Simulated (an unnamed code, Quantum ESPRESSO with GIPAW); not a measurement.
# Solid-state NMR of AgBr by GIPAW

Wanted: NMR shieldings for each site of AgBr.

Calculated with Quantum ESPRESSO with GIPAW 8.0dev (patched build); DFT, PBE, plane-wave PAW (pslibrary 1.0.0 recipes), scalar-relativistic, GIPAW; a patched development version of the program.

**1. The structure**

It takes space group Fm-3m (No. 225, cubic). Conventional cell: a = 5.740 Å, b = 5.740 Å, c = 5.740 Å, α = 90.00°, β = 90.00°, γ = 90.00°. Ag has 6 Br at 2.87 Å nearest. Nearest to Br lie 6 Ag at 2.87 Å. Farther neighbours and most contacts between anions are not listed.

The cell is an entry of the Crystallography Open Database; it need not be the form that is stable at ambient conditions.

A relaxation of the atoms beforehand (Quantum ESPRESSO with GIPAW) moved none by more than 0.003 Å.

**2. Self-consistent run**

The shielding is a linear response of the occupied states, which this run provides. It is converged far beyond what an energy needs, since the response uses the wavefunctions themselves. No empty states are asked for: the response is solved without them. The mesh has a spacing of 0.15 Å⁻¹ at most. The PAW files were made with ld1.x from the pslibrary 1.0.0 recipes, with GIPAW reconstruction switched on.

run_scf.py reads:

```python
from ase import Atoms
from ase.calculators.espresso import Espresso, EspressoProfile

atoms = Atoms(
    ['Ag', 'Br'],
    cell=[
        [0.00000000, 2.87015000, 2.87015000],
        [2.87015000, 0.00000000, 2.87015000],
        [2.87015000, 2.87015000, 0.00000000],
    ],
    scaled_positions=[
        [0.00000000, 0.00000000, 0.00000000],
        [0.50000000, 0.50000000, 0.50000000],
    ],
    pbc=True,
)
atoms.calc = Espresso(
    profile=EspressoProfile(command='mpirun -np 4 pw.x -nk 4', pseudo_dir='./'),
    pseudopotentials={
        'Ag': 'Ag.pbe-spn-kjpaw_psl.1.0.0-gipaw.UPF',
        'Br': 'Br.pbe-dn-kjpaw_psl.1.0.0-gipaw.UPF',
    },
    input_data={
        'control': {'calculation': 'scf', 'prefix': 'x', 'outdir': './tmp/'},
        'system': {'ecutwfc': 70, 'ecutrho': 420, 'nbnd': 18},
        'electrons': {'conv_thr': 1.0e-10, 'mixing_beta': 0.7, 'electron_maxstep': 100},
    },
    kpts=(13, 13, 13),
    koffset=(0, 0, 0),
)
print('energy', atoms.get_potential_energy(), 'eV')
```

ASE writes espresso.pwi from it and starts pw.x, whose log goes to espresso.pwo.

espresso.pwi reads:

```
&CONTROL
   calculation      = 'scf'
   outdir           = './tmp/'
   prefix           = 'x'
   pseudo_dir       = './'
/
&SYSTEM
   nbnd             = 18
   ecutwfc          = 70
   ecutrho          = 420
   ntyp             = 2
   nat              = 2
   ibrav            = 0
/
&ELECTRONS
   electron_maxstep = 100
   conv_thr         = 1e-10
   mixing_beta      = 0.7
/
&IONS
/
&CELL
/
&FCP
/
&RISM
/
ATOMIC_SPECIES
Ag 107.8682 Ag.pbe-spn-kjpaw_psl.1.0.0-gipaw.UPF
Br 79.904 Br.pbe-dn-kjpaw_psl.1.0.0-gipaw.UPF

K_POINTS automatic
13 13 13  0 0 0

CELL_PARAMETERS angstrom
0.00000000000000 2.87015000000000 2.87015000000000
2.87015000000000 0.00000000000000 2.87015000000000
2.87015000000000 2.87015000000000 0.00000000000000

ATOMIC_POSITIONS angstrom
Ag 0.0000000000 0.0000000000 0.0000000000  
Br 2.8701500000 2.8701500000 2.8701500000
```

The run is started by

```bash
$ python run_scf.py
```

The program printed:

```text
Warning: card &CELL ignored
Warning: card &FCP ignored
Warning: card &RISM ignored
[...]
as large as its charge; the limit is 4.5
     Functions over the limit replaced by smooth ones with the moment of the charge, as mend_augmentation asks: 1
     This moves results (see INPUT_PW). Waves and levels in the save fit builds from 8.0dev_s219 on
     using ibrav=0 with symmetry is DISCOURAGED, use correct ibrav instead

     bravais-lattice index     =            0
     lattice parameter (alat)  =       7.6704  a.u.
     unit-cell volume          =     319.1100 (a.u.)^3
     number of atoms/cell      =            2
     number of atomic types    =            2
     number of electrons       =        36.00
     number of Kohn-Sham states=           18
     kinetic-energy cutoff     =      70.0000  Ry
     charge density cutoff     =     420.0000  Ry
     scf convergence threshold =      1.0E-10
     mixing beta               =       0.7000
     number of iterations used =            8  plain     mixing
     Exchange-correlation= SLA-PW-PBX-PBC
                           (   1   4   3   4   0   0   0)
[...]
Ag               19.00   107.86820     Ag( 1.00)
     Br               17.00    79.90400     Br( 1.00)

     48 Sym. Ops., with inversion, found
[...]
number of k points=    84
[...]
Dense  grid:    46271 G-vectors     FFT dimensions: (  54,  54,  54)

     Smooth grid:    25125 G-vectors     FFT dimensions: (  45,  45,  45)

     Check: negative core charge=   -0.000023

     Initial potential from superposition of free atoms

     starting charge      35.9997, renormalised to      36.0000
     Starting wfcs are   19 randomized atomic wfcs

     Self-consistent Calculation

     iteration #  1     ecut=    70.00 Ry     beta= 0.70
     Davidson diagonalization with overlap
     ethr =  1.00E-02,  avg # of iterations =  2.0

     Threshold (ethr) on eigenvalues was too large:
     Diagonalizing with lowered threshold

     Davidson diagonalization with overlap
     ethr =  4.63E-04,  avg # of iterations =  1.8

     total energy              =   -1008.24140755 Ry
     estimated scf accuracy    <       0.15466332 Ry

     iteration #  2     ecut=    70.00 Ry     beta= 0.70
     Davidson diagonalization with overlap
     ethr =  4.30E-04,  avg # of iterations =  3.0

     total energy              =   -1008.27981498 Ry
     estimated scf accuracy    <       0.16439159 Ry

     iteration #  3     ecut=    70.00 Ry     beta= 0.70
[...]
total energy              =   -1008.31670865 Ry
     estimated scf accuracy    <       0.00062523 Ry

[...]
total energy              =   -1008.31698048 Ry
[...]
iteration # 11     ecut=    70.00 Ry     beta= 0.70
     Davidson diagonalization with overlap
     ethr =  1.33E-12,  avg # of iterations =  2.6

     total energy              =   -1008.31698048 Ry
     estimated scf accuracy    <          1.2E-10 Ry

     iteration # 12     ecut=    70.00 Ry     beta= 0.70
     Davidson diagonalization with overlap
     ethr =  3.20E-13,  avg # of iterations =  2.1

     The search for the lowest empty level did not converge at 5 k points, so a gap is not shown: raise nbnd to see it

     End of self-consistent calculation
     [one-electron energies left out]

!    total energy              =   -1008.31698048 Ry
     total all-electron energy =    -15845.249124 Ry
     estimated scf accuracy    <          1.0E-12 Ry

     The total energy is the sum of the following terms:
     one-electron contribution =    -404.99663341 Ry
     hartree contribution      =     206.46725363 Ry
     xc contribution           =     -79.40715003 Ry
     ewald contribution        =    -339.62623373 Ry
     one-center paw contrib.   =    -390.75421695 Ry

     convergence has been achieved in  12 iterations
[...]
JOB DONE.
```

The job ended after 32 s (4 MPI ranks of Arm Neoverse V2, shared host; peak memory 0.51 GiB; 2.1 min of CPU time).

It converged in 12 cycles to an estimated accuracy of 1e-12 Ry, on 84 irreducible k-points.

**3. Magnetic response**

The job finds the current that a weak uniform field induces (applied as a long wave, q_gipaw) and the field that this current makes at each nucleus. On atoms with p or d valence electrons much of the paramagnetic part arises close to the nucleus, where the PAW partial waves rebuild the true states. pawproj makes the reconstruction use the PAW data sets' own projectors.

nmr.in reads:

```
&inputgipaw
  job = 'nmr'
  prefix = 'x'
  tmp_dir = './tmp/'
  restart_mode = 'from_scratch'
  verbosity = 'low'
  q_gipaw = 0.01
  spline_ps = .true.
  conv_threshold = 1.0d-11
  use_nmr_macroscopic_shape = .false.
  pawproj(1) = .true.
  pawproj(2) = .true.
/
```

The run is started by

```bash
$ mpirun -np 4 gipaw.x -in nmr.in > nmr.out
```

The program printed:

```text
[banner, memory and clock lines left out]
[a note of our patched build left out]

     Parallelizing q-star over 1 images

     IMPORTANT: XC functional enforced from input :
     Exchange-correlation= PBE
                           (   1   4   3   4   0   0   0)
     Any further DFT definition will be discarded
     Please, verify this is what you really want

     In Br.pbe-dn-kjpaw_psl.1.0.0-gipaw.UPF the largest augmentation function (projectors 1 and 2, L = 0) is 11.1 times
     as large as its charge; the limit is 4.5
     Functions over the limit replaced by smooth ones with the moment of the charge, as in the saved run: 1

     Check: negative core charge=   -0.000023
[...]
alpha_pv=    180.2160 eV

     spline_ps is .false., expect some extrapolation errors

     q-space interpolation up to    84.00 Rydberg

     GIPAW job: nmr
     NMR macroscopic correction: no
[...]
Computing the magnetic susceptibility     isolve=0    ethr=  0.1000E-10
     Starting from scratch
     k-point #    1 of    84      pool #  1    cpu time:       0.8
[...]
End of magnetic susceptibility calculation

     f-sum rule (1st term):
           -27.1882          0.0000         -0.0000
            -0.0000        -27.1882         -0.0000
             0.0000         -0.0000        -27.1882

     f-sum rule (2nd term):
            -2.2264         -0.0000         -0.0000
            -0.0000         -2.2264          0.0000
            -0.0000          0.0000         -2.2264

     f-sum rule (should be   -29.4104):
           -29.4145          0.0000         -0.0000
            -0.0000        -29.4145         -0.0000
             0.0000         -0.0000        -29.4145

[... susceptibilities left out ...]
     Contributions to the NMR chemical shifts: -------------------------------

     Macroscopic shape contribution in ppm:                    0.00
             0.0000          0.0000          0.0000
             0.0000          0.0000          0.0000
             0.0000          0.0000          0.0000

     Core contribution in ppm:

     Atom  1  Ag  pos: (  0.000000  0.000000  0.000000)  core sigma:        4475.74
     Atom  2  Br  pos: (  0.707107  0.707107  0.707107)  core sigma:        2721.38

     Bare contribution in ppm:

     Atom  1  Ag  pos: (  0.000000  0.000000  0.000000)  bare sigma:         284.95
[...]
Atom  2  Br  pos: (  0.707107  0.707107  0.707107)  bare sigma:          86.79
[...]
Diamagnetic contribution in ppm:

     Atom  1  Ag  pos: (  0.000000  0.000000  0.000000)  dia sigma:          -8.35
[...]
Atom  2  Br  pos: (  0.707107  0.707107  0.707107)  dia sigma:         341.02
[...]
Paramagnetic contribution in ppm:

     Atom  1  Ag  pos: (  0.000000  0.000000  0.000000)  para sigma:       -1593.83
[...]
Atom  2  Br  pos: (  0.707107  0.707107  0.707107)  para sigma:        -226.42
[...]
Paramagnetic US occ-occ contribution in ppm:

     Atom  1  Ag  pos: (  0.000000  0.000000  0.000000)  para_oo sigma:          -0.80
[...]
Atom  2  Br  pos: (  0.707107  0.707107  0.707107)  para_oo sigma:         -10.24
[...]
Paramagnetic US L_R Q_R contribution in ppm:

     Atom  1  Ag  pos: (  0.000000  0.000000  0.000000)  para_lq sigma:         127.04
[...]
Atom  2  Br  pos: (  0.707107  0.707107  0.707107)  para_lq sigma:        -499.27
[...]
Total NMR chemical shifts in ppm: ---------------------------------------
     (adopting the Simpson convention for anisotropy and asymmetry)-----------

     Atom  1  Ag  pos: (  0.000000  0.000000  0.000000)  Total sigma:        3284.76
          3284.7604          0.0000          0.0000
             0.0000       3284.7604         -0.0000
             0.0000          0.0000       3284.7604

     Ag      1    anisotropy:      0.00    eta:    0.0000
[...]
Atom  2  Br  pos: (  0.707107  0.707107  0.707107)  Total sigma:        2413.25
          2413.2462          0.0000          0.0000
             0.0000       2413.2462          0.0000
             0.0000          0.0000       2413.2462

     Br      2    anisotropy:      0.00    eta:    0.0000
[...]
```

Wall time 15 min (4 MPI ranks); peak memory 0.34 GiB; 59 min of CPU time.

The f-sum rule is met to 0.0041 of 29.4 (0.01 %). Converged shieldings require that this miss be small, but a small miss does not prove them. This build smooths some augmentation functions of the files as it reads them, which, it says, moves results; by how much was not measured here.

From the symmetric part of each tensor, with principal values σ11 ≤ σ22 ≤ σ33: σ_iso is their mean, the span is σ33 − σ11 and the skew 3(σ_iso − σ22)/span. (gipaw.x prints an anisotropy in another convention.)

```csv
site,atom no.,atoms in cell,σ_iso (ppm),span (ppm),skew
Ag,1,1,3285,0,-
Br,2,1,2413,0,-
```

The macroscopic shape term is switched off. For a spherical sample the valence susceptibility of this run would add about 11 ppm to every site, a rough estimate, since the susceptibility converges slowly and lacks part of the PAW terms. Differences within the crystal don't depend on it, but shieldings of different compounds can't be compared to better than a few ppm without it.

Ag and Br sit on cubic site symmetry, where the tensor must be isotropic.

The quadrupolar nuclei (81Br) sit on sites where the field gradient vanishes by symmetry, so they have no quadrupolar coupling.

**4. NMR parameters by site**

Covalently bonded atoms count as neighbours within 1.18 times the sum of their radii. Otherwise a cation's neighbours lie within 1.2 times its shortest bond (1.3 for large cations, each anion's radius taken off where they differ), and an anion's are the cations that count it.

```csv
site,atom no.,atoms in cell,surroundings,bonds (Å),σ_iso (ppm)
Ag,1,1,AgBr6,2.870,3285
Br,2,1,bound to Ag6,2.870,2413
```

**5. Other settings and structures**

Each row names what was changed: another functional shows how far the paramagnetic term hangs on the exchange-correlation form; another cutoff tests the basis; another mesh tests the sampling of the zone.

Changes of σ_iso (ppm) against the run above (PBE, cutoffs 70 and 420 Ry, mesh 13×13×13, 61 min). Times are CPU times of pw.x and gipaw.x together, on 4 MPI ranks of Arm Neoverse V2, shared host; on a shared host they are rough. A run is marked as doubtful where the f-sum miss passes 0.015 electrons, or that much for each three atoms in larger cells (with Tl, Pb, Hg, Bi or Sn a third of that, or a mesh spacing over 0.26 Å⁻¹), or where the susceptibility is unphysically large.

```csv
run,CPU time,f-sum miss,Ag,Br
LDA,63 min,0.0040,-79.0,-66.7
cutoffs 50 and 410 Ry (marked),34 min,0.020,+50.0,-12.9
mesh 8×8×8 (coarse on purpose),23 min,0.0098,-4.9,-23.6
```

The largest move is -79.0 ppm, on Ag, from LDA.

**6. What came out**

- 81Br shielding without shape term: 2413 ppm
- 109Ag shielding without shape term: 3285 ppm

What this shows: 81Br has one site (bound to Ag6), with isotropic shielding 2413 ppm (shape term left out). A shift needs a reference, δ = σ_ref − σ, fixed on measured compounds; for 81Br of this kind at this level too few were at hand, or they scattered too widely about a line, so none is given. A finer mesh and a higher cutoff were not carried through on these files. The cheaper run with mesh 8×8×8 takes about 35 % of the time and is off by 24 ppm on Br. The largest change with the functional is 79.0 ppm in absolute shielding; part of that drops out once each functional has its own reference line. The scalar-relativistic files are used with non-relativistic response operators, which weighs most on the heavy atoms' own shieldings. This build of gipaw.x prints that it is not audited and that its numbers are no references by themselves. It also reports spline_ps as false although the input sets it; why was not traced.

[Banner, clock, file and message-heading lines were taken out of the pw.x and gipaw.x logs.]

[Logs are printed without paths, hosts, clocks, repeated set-up lines and the standing remarks that a program may print on its own settings, such as how far it seeks lower states.]

[Hosts, paths, dates, database ids (printed as entryN), source tags and the programs' standing remarks are cut or masked in the printed files.]

[Where no reference line passes its bar on scatter, no shift is given, so a measured shift of this compound may stand uncompared.]
